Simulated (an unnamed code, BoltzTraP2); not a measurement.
# Strain and the band edges of Bi2Te3 (Tellurobismuthite)

What does a small strain do to the gap and valleys of Bi2Te3 (Tellurobismuthite)?

Program: the unnamed code. Level of theory: DFT PBEsol, scalar-relativistic, plane waves, PAW. Results are calculated unless marked as measured.

**What experiment says.**

“Metavalently bonded tellurides: the essence of improved thermoelectric performance in elemental Te” (2024, pmc:11014947) reports for Bi2Te3, rhombohedral, by FTIR optical absorption (individual Bi2Te3, 300 K): band gap (indirect optical gap from Tauc plot) 0.14 eV [Tauc-plot optical gap of a polycrystalline sample; carrier density not given …].

Most raw output is cut from this account.

## Step 1: Starting point

The structure is trigonal, space group R-3m (No. 166). The conventional cell has a = 4.386 Å, b = 4.386 Å, c = 30.497 Å, α = 90.00°, β = 90.00°, γ = 120.00°. Bi has 6 Te at 3.07 to 3.25 Å nearest. Te has 6 Bi at 3.25 Å nearest. Nearest to Te lie 3 Bi at 3.07 Å. Farther neighbours and most contacts between anions are not listed.

## Step 2: Run at the given cell

The cell keeps its given size, so that the results do not carry the functional's error in volume. The ions relax in it.

File input.yaml:

```yaml
crystal:
  lattice:
    - [2.193, 1.266129, 10.165667]
    - [-2.193, 1.266129, 10.165667]
    - [0.0, -2.532258, 10.165667]
  atoms:
    - { symbol: Bi, position: [0.4, 0.4, 0.4] }
    - { symbol: Bi, position: [0.6, 0.6, 0.6] }
    - { symbol: Te, position: [1.0, 0.0, 0.0] }
    - { symbol: Te, position: [0.2095, 0.2095, 0.2095] }
    - { symbol: Te, position: [0.7905, 0.7905, 0.7905] }
kpoints:
  mp_grid: { grid: [9, 9, 9] }
hamiltonian:
  xc: pbesol
scf:
  occupations: { method: gaussian, width: 0.01 }
output:
  forces: true
  stress: true
  eigenvalues: true
  populations: true
  write_density: true
  write_potential: true
  elf: true
  volumetric_format: npy
relax:
  adjacent_minimum: "off"
  f_tol: 0.001
  max_steps: 60
```

The run is started by

```console
$ dft run input.yaml --threads 4 --pin off --max-ram 16384MiB --backend cpu --events-out ev --progress --plain --runs-dir out
```

It took 50 s on 4 threads of Arm Neoverse V2, shared host; peak memory 0.85 GiB; 3.3 min of CPU time.

The steps of the relaxation:

```tsv
step	energy less that of the first step (eV)	largest force component (eV/Å)
1	0.0000	0.1223
2	-0.0030	0.0581
3	-0.0034	0.0026
4	-0.0034	0.0026
5	-0.0034	0.0000
```

The run keeps the 12 symmetry operations that it works with, so distortions that break them were not tested.

The atoms that moved most (Å):

```tsv
atom	dx	dy	dz	length
Te5	0.000	0.000	-0.033	0.033
Te4	0.000	0.000	0.033	0.033
Bi1	0.000	0.000	-0.012	0.012
Bi2	0.000	0.000	0.012	0.012
```

The relaxed structure:

```xyz
5
Lattice="2.1930 1.2661 10.1657 -2.1930 1.2661 10.1657 0.0000 -2.5323 10.1657" Properties=species:S:1:pos:R:3 pbc="T T T"
Bi    0.0000    0.0000   12.1868
Bi    0.0000    0.0000   18.3102
Te    2.1930    1.2661   10.1657
Te    0.0000    0.0000    6.4217
Te    0.0000    0.0000   24.0753
```

This step gave:

```yaml
free_energy: -45189.6571 eV
pressure: -0.2650 GPa
energy_per_atom: -9037.9314 eV
volume_per_atom: 33.87 Å³
vbm_k: 0, 0, 0
cbm_k: 0, 0, 0
gap_on_the_ground_state_mesh: 0.2376 eV
direct_gap_on_the_ground_state_mesh: 0.2376 eV
```

First to last step the energy falls by 0.003 eV; the largest move, 0.033 Å, is that of Te5 and 1 other atom alike.

## Step 3: Curvature at the band edges

The curvature is taken from levels at small steps around each extremum, in 13 directions and at two step lengths.

File input.yaml:

```yaml
crystal:
  lattice:
    - [2.1929998785, 1.2661290702, 10.165667]
    - [-2.1929998785, 1.2661290702, 10.165667]
    - [0.0, -2.5322581403, 10.165667]
  atoms:
    - { symbol: Bi, position: [0.3996050161, 0.3996050161, 0.3996050161] }
    - { symbol: Bi, position: [0.6003949839, 0.6003949839, 0.6003949839] }
    - { symbol: Te, position: [1.0, 0.0, 0.0] }
    - { symbol: Te, position: [0.2105675297, 0.2105675297, 0.2105675297] }
    - { symbol: Te, position: [0.7894324703, 0.7894324703, 0.7894324703] }
kpoints:
  mp_grid: { grid: [9, 9, 9] }
hamiltonian:
  xc: pbesol
scf:
  occupations: { method: gaussian, width: 0.01 }
  n_extra_bands: 11
output:
  eigenvalues: true
  eigenstates:
    kpoints:
      - [0.0, 0.0, 0.0]
      - [0.002792214, -0.002792214, 0.0]
      - [0.001612086, 0.001612086, -0.003224171]
      - [0.012943329, 0.012943329, 0.012943329]
      - [0.00311431, -0.000834477, -0.002279833]
      - [0.000834477, -0.00311431, 0.002279833]
      - [0.011126709, 0.007177922, 0.009152316]
      - [-0.007177922, -0.011126709, -0.009152316]
      [... 257 more points cut here ...]
checkpoint:
  read: start.run
  write: ck
  compress: false
  write_wavefunctions: false
  write_every: 100000
```

Run time: 35 s. Hardware: 4 threads; peak memory 1.2 GiB.

This step gave:

* gap: 0.2376 eV
* least direct gap at the extrema: 0.2376 eV

Principal masses from central differences at 0.008 and 0.03 1/Å; none where several bands meet, where no mass tensor could be fitted or where the gap at the point is too small for a parabola. Band extrema:

```tsv
band	point	k1	k2	k3	valleys in the zone	degeneracy	E - E_VBM (eV)	direct gap there (eV)	m1 (m_e)	m2 (m_e)	m3 (m_e)	DOS mass of one valley (m_e)	conductivity mass (m_e)	non-parabolicity (1/eV)
conduction	Γ	0	0	0	1	1	0.2376	0.2376	0.0696	0.0696	0.129	0.0855	0.0822	3.4
conduction	(0.3,0.4,0.4)	0.2983	0.3995	0.3995	6	1	0.4754	0.6119	0.0639	0.0909	0.298	0.12	0.1	3.5
conduction	L	0	0	-0.5	3	1	0.5731	1.087	0.0646	0.107	1.91	0.236	0.118	1.4
valence	Γ	0	0	0	1	1	0	0.2376	0.0618	0.0618	0.138	0.0808	0.0758	3.4
valence	(0.32,0.4,0.4)	0.3162	0.3974	0.3974	6	1	-0.1032	0.6083	0.0946	0.116	0.24	0.138	0.129	2.2
```

The refined gap is 0.238 eV, within a few meV of the value on the ground-state mesh. Spin–orbit coupling is left out, and with these heavy atoms it can move the edges and change the masses.

## Step 4: Strained cell: uniform, +0.5 %

Uniform scaling of the cell gives the volume potentials and the stiffness against it.

The cell differs from the one that the last finished run ended in (a 10.476 → 10.529 Å, b 10.476 → 10.529 Å, c 10.476 → 10.529 Å).

File input.yaml:

```yaml
crystal:
  lattice:
    - [2.2039648779, 1.2724597155, 10.216495335]
    - [-2.2039648779, 1.2724597155, 10.216495335]
    - [0.0, -2.544919431, 10.216495335]
  atoms:
    - { symbol: Bi, position: [0.3996050161, 0.3996050161, 0.3996050161] }
    - { symbol: Bi, position: [0.6003949839, 0.6003949839, 0.6003949839] }
    - { symbol: Te, position: [1.0, 0.0, 0.0] }
    - { symbol: Te, position: [0.2105675297, 0.2105675297, 0.2105675297] }
    - { symbol: Te, position: [0.7894324703, 0.7894324703, 0.7894324703] }
kpoints:
  mp_grid: { grid: [9, 9, 9] }
hamiltonian:
  xc: pbesol
scf:
  occupations: { method: gaussian, width: 0.01 }
  n_extra_bands: 7
output:
  forces: true
  stress: true
  eigenvalues: true
  eigenstates:
    kpoints:
      - [0.0, 0.0, 0.0]
      - [-0.298322902, -0.399506957, -0.399506957]
      - [-0.399506957, -0.298322902, -0.399506957]
      - [-0.399506957, -0.399506957, -0.298322902]
      - [0.0, 0.0, 0.5]
      - [0.0, 0.5, 0.0]
      - [0.5, 0.0, 0.0]
      - [0.0, 0.0, 0.0]
  write_potential: true
  volumetric_format: npy
relax:
  adjacent_minimum: "off"
  f_tol: 0.002
  max_steps: 30
```

Elapsed: 40 s, on 4 threads; peak memory 0.83 GiB; 2.6 min of CPU time.

The steps of the relaxation:

```tsv
step	energy less that of the first step (eV)	largest force component (eV/Å)
1	0.0000	0.0957
2	-0.0020	0.0413
3	-0.0022	0.0028
4	-0.0022	0.0001
```

The run keeps the 12 symmetry operations that it works with, so distortions that break them were not tested.

The atoms that moved most (Å):

```tsv
atom	dx	dy	dz	length
Te4	0.000	0.000	0.028	0.028
Te5	0.000	0.000	-0.028	0.028
Bi2	0.000	0.000	0.011	0.011
Bi1	0.000	0.000	-0.011	0.011
```

The relaxed structure:

```cif
data_structure
_symmetry_space_group_name_H-M 'P 1'
_symmetry_Int_Tables_number 1
_cell_length_a 10.5287
_cell_length_b 10.5287
_cell_length_c 10.5287
_cell_angle_alpha 24.166
_cell_angle_beta 24.166
_cell_angle_gamma 24.166
_cell_volume 171.91
loop_
_atom_site_label
_atom_site_type_symbol
_atom_site_fract_x
_atom_site_fract_y
_atom_site_fract_z
_atom_site_occupancy
Bi1 Bi 0.39925 0.39925 0.39925 1
Bi2 Bi 0.60075 0.60075 0.60075 1
Te3 Te 0.00000 0.00000 0.00000 1
Te4 Te 0.21147 0.21147 0.21147 1
Te5 Te 0.78853 0.78853 0.78853 1
```

From the run's Fermi level; bands 1 to 39 are filled. Levels at the listed points:

```tsv
k1	k2	k3	band 37 (eV)	band 38 (eV)	band 39 (eV)	band 40 (eV)	band 41 (eV)	band 42 (eV)
0	0	0	-0.9518	-0.9518	-0.1252	0.1252	0.6174	0.6174
-0.2983	-0.3995	-0.3995	-0.8782	-0.6476	-0.2407	0.3715	0.7833	0.8503
-0.3995	-0.2983	-0.3995	-0.8782	-0.6476	-0.2407	0.3715	0.7833	0.8503
-0.3995	-0.3995	-0.2983	-0.8782	-0.6476	-0.2407	0.3715	0.7833	0.8503
0	0	0.5	-2.319	-0.9934	-0.6271	0.4991	1.107	2.677
0	0.5	0	-2.319	-0.9934	-0.6271	0.4991	1.107	2.677
0.5	0	0	-2.319	-0.9934	-0.6271	0.4991	1.107	2.677
0	0	0	-0.9518	-0.9518	-0.1252	0.1252	0.6174	0.6174
```

The pressure is -0.73 GPa.

From the first step to the last the energy fell by 0.002 eV, and the largest move was 0.028 Å (Te4 and 1 other atom alike).

## Step 5: Strained cell: uniform, -0.5 %

The same strain reversed: the difference of the two runs gives the linear term.

The cell differs from the one that the last finished run ended in (a 10.529 → 10.424 Å, b 10.529 → 10.424 Å, c 10.529 → 10.424 Å).

Edit input.yaml of step 4 so:

```diff
@@ -2,5 +2,5 @@
   lattice:
-    - [2.2039648779, 1.2724597155, 10.216495335]
-    - [-2.2039648779, 1.2724597155, 10.216495335]
-    - [0.0, -2.544919431, 10.216495335]
+    - [2.1820348791, 1.2597984248, 10.114838665]
+    - [-2.1820348791, 1.2597984248, 10.114838665]
+    - [0.0, -2.5195968496, 10.114838665]
   atoms:
```

Elapsed: 40 s, on 4 threads; peak memory 0.83 GiB.

Relaxation path:

```tsv
step	energy less that of the first step (eV)	largest force component (eV/Å)
1	0.0000	0.1001
2	-0.0019	0.0448
3	-0.0022	0.0040
4	-0.0022	0.0001
```

Forces are held to the 12 operations that the run works with; a distortion that breaks them can't arise in this run.

The atoms that moved most (Å):

```tsv
atom	dx	dy	dz	length
Te5	0.000	0.000	0.025	0.025
Te4	0.000	0.000	-0.025	0.025
Bi1	0.000	0.000	0.009	0.009
Bi2	0.000	0.000	-0.009	0.009
```

The relaxed structure:

```xyz
5
Lattice="2.1820 1.2598 10.1148 -2.1820 1.2598 10.1148 0.0000 -2.5196 10.1148" Properties=species:S:1:pos:R:3 pbc="T T T"
Bi    0.0000    0.0000   12.1353
Bi    0.0000    0.0000   18.2092
Te    2.1820    1.2598   10.1148
Te    0.0000    0.0000    6.3643
Te    0.0000    0.0000   23.9802
```

From the run's Fermi level; bands 1 to 39 are filled. Levels at the listed points:

```tsv
k1	k2	k3	band 37 (eV)	band 38 (eV)	band 39 (eV)	band 40 (eV)	band 41 (eV)	band 42 (eV)
0	0	0	-1.006	-1.006	-0.1134	0.1134	0.5105	0.5105
-0.2983	-0.3995	-0.3995	-0.9326	-0.6752	-0.2698	0.343	0.6761	0.783
-0.3995	-0.2983	-0.3995	-0.9326	-0.6752	-0.2698	0.343	0.6761	0.783
-0.3995	-0.3995	-0.2983	-0.9326	-0.6752	-0.2698	0.343	0.6761	0.783
0	0	0.5	-2.591	-1.057	-0.6381	0.4125	0.9328	2.605
0	0.5	0	-2.591	-1.057	-0.6381	0.4125	0.9328	2.605
0.5	0	0	-2.591	-1.057	-0.6381	0.4125	0.9328	2.605
0	0	0	-1.006	-1.006	-0.1134	0.1134	0.5105	0.5105
```

The pressure is 0.27 GPa.

## Step 6: Strained cell: along x, +0.5 %

A stretch along x gives the potentials and stresses for that axis.

The cell differs from the one that the last finished run ended in (a 10.424 → 10.479 Å, b 10.424 → 10.479 Å, c 10.424 → 10.476 Å).

Edit input.yaml of step 5 so:

```diff
@@ -2,5 +2,5 @@
   lattice:
-    - [2.1820348791, 1.2597984248, 10.114838665]
-    - [-2.1820348791, 1.2597984248, 10.114838665]
-    - [0.0, -2.5195968496, 10.114838665]
+    - [2.2039648779, 1.2661290702, 10.165667]
+    - [-2.2039648779, 1.2661290702, 10.165667]
+    - [0.0, -2.5322581403, 10.165667]
   atoms:
```

The job ended after 93 s (4 threads; peak memory 1.3 GiB; 6 min of CPU time).

Step by step:

```tsv
step	energy less that of the first step (eV)	largest force component (eV/Å)
1	0.0000	0.0261
2	-0.0002	0.0140
3	-0.0002	0.0015
4	-0.0002	0.0015
```

The run keeps the 4 symmetry operations that it works with, so distortions that break them were not tested.

The relaxed structure:

```xyz
5
Lattice="2.2040 1.2661 10.1657 -2.2040 1.2661 10.1657 0.0000 -2.5323 10.1657" Properties=species:S:1:pos:R:3 pbc="T T T"
Bi    0.0000    0.0025   12.1843
Bi    0.0000   -0.0025   18.3127
Te    2.2040    1.2661   10.1657
Te    0.0000   -0.0061    6.4285
Te    0.0000    0.0061   24.0685
```

From the run's Fermi level; bands 1 to 39 are filled. Levels at the listed points:

```tsv
k1	k2	k3	band 37 (eV)	band 38 (eV)	band 39 (eV)	band 40 (eV)	band 41 (eV)	band 42 (eV)
0	0	0	-0.982	-0.956	-0.1157	0.1157	0.5717	0.5868
-0.2983	-0.3995	-0.3995	-0.8886	-0.6614	-0.2409	0.3651	0.7491	0.8175
-0.3995	-0.2983	-0.3995	-0.8886	-0.6614	-0.2409	0.3651	0.7491	0.8175
-0.3995	-0.3995	-0.2983	-0.908	-0.6412	-0.254	0.3472	0.738	0.8405
0	0	0.5	-2.408	-1.027	-0.6431	0.4457	1.032	2.647
0	0.5	0	-2.4	-0.9977	-0.609	0.4868	1.059	2.677
0.5	0	0	-2.4	-0.9977	-0.609	0.4868	1.059	2.677
0	0	0	-0.982	-0.956	-0.1157	0.1157	0.5717	0.5868
```

First to last step the energy falls by 0.000 eV; the largest move, 0.009 Å, is that of Te4 and 1 other atom alike.

## Step 7: Strained cell: along x, -0.5 %

The opposite sign, so that central differences cancel the even orders.

The cell differs from the one that the last finished run ended in (γ 24.3 → 24.0°; other edges change by under 0.2 %).

Edit input.yaml of step 6 so:

```diff
@@ -2,4 +2,4 @@
   lattice:
-    - [2.2039648779, 1.2661290702, 10.165667]
-    - [-2.2039648779, 1.2661290702, 10.165667]
+    - [2.1820348791, 1.2661290702, 10.165667]
+    - [-2.1820348791, 1.2661290702, 10.165667]
     - [0.0, -2.5322581403, 10.165667]
```

It took 75 s on 4 threads; peak memory 1.3 GiB.

The steps of the relaxation:

```tsv
step	energy less that of the first step (eV)	largest force component (eV/Å)
1	0.0000	0.0269
2	-0.0002	0.0146
3	-0.0002	0.0014
```

Forces are held to the 4 operations that the run works with; a distortion that breaks them can't arise in this run.

Final coordinates:

```xyz
5
Lattice="2.1820 1.2661 10.1657 -2.1820 1.2661 10.1657 0.0000 -2.5323 10.1657" Properties=species:S:1:pos:R:3 pbc="T T T"
Bi    0.0000   -0.0025   12.1891
Bi    0.0000    0.0025   18.3079
Te    2.1820    1.2661   10.1657
Te    0.0000    0.0061    6.4150
Te    0.0000   -0.0061   24.0820
```

From the run's Fermi level; bands 1 to 39 are filled. Levels at the listed points:

```tsv
k1	k2	k3	band 37 (eV)	band 38 (eV)	band 39 (eV)	band 40 (eV)	band 41 (eV)	band 42 (eV)
0	0	0	-1.002	-0.974	-0.1201	0.1201	0.5429	0.5565
-0.2983	-0.3995	-0.3995	-0.9235	-0.661	-0.2686	0.3472	0.7109	0.8155
-0.3995	-0.2983	-0.3995	-0.9235	-0.661	-0.2686	0.3472	0.7109	0.8155
-0.3995	-0.3995	-0.2983	-0.9017	-0.6841	-0.2546	0.3666	0.7215	0.7926
0	0	0.5	-2.504	-1.023	-0.6221	0.4639	1.007	2.632
0	0.5	0	-2.513	-1.054	-0.6568	0.4217	0.9786	2.615
0.5	0	0	-2.513	-1.054	-0.6568	0.4217	0.9786	2.615
0	0	0	-1.002	-0.974	-0.1201	0.1201	0.5429	0.5565
```

## Step 8: Strained cell: along z, +0.5 %

A stretch along z gives the potentials and stresses for that axis.

The cell differs from the one that the last finished run ended in (a 10.474 → 10.526 Å, b 10.474 → 10.526 Å, c 10.476 → 10.526 Å).

Edit input.yaml of step 7 so:

```diff
@@ -2,5 +2,5 @@
   lattice:
-    - [2.1820348791, 1.2661290702, 10.165667]
-    - [-2.1820348791, 1.2661290702, 10.165667]
-    - [0.0, -2.5322581403, 10.165667]
+    - [2.1929998785, 1.2661290702, 10.216495335]
+    - [-2.1929998785, 1.2661290702, 10.216495335]
+    - [0.0, -2.5322581403, 10.216495335]
   atoms:
```

The job ended after 40 s (4 threads; peak memory 0.83 GiB; 2.6 min of CPU time).

(Continued in part 2 of 2.)

[Launcher and loader lines and one remark on files are left out of these logs.]

[Logs are printed without paths, hosts, clocks, repeated set-up lines and the standing remarks that a program may print on its own settings, such as how far it seeks lower states.]

[Hosts, paths, dates, database ids (printed as entryN), source tags and the programs' standing remarks are cut or masked in the printed files.]
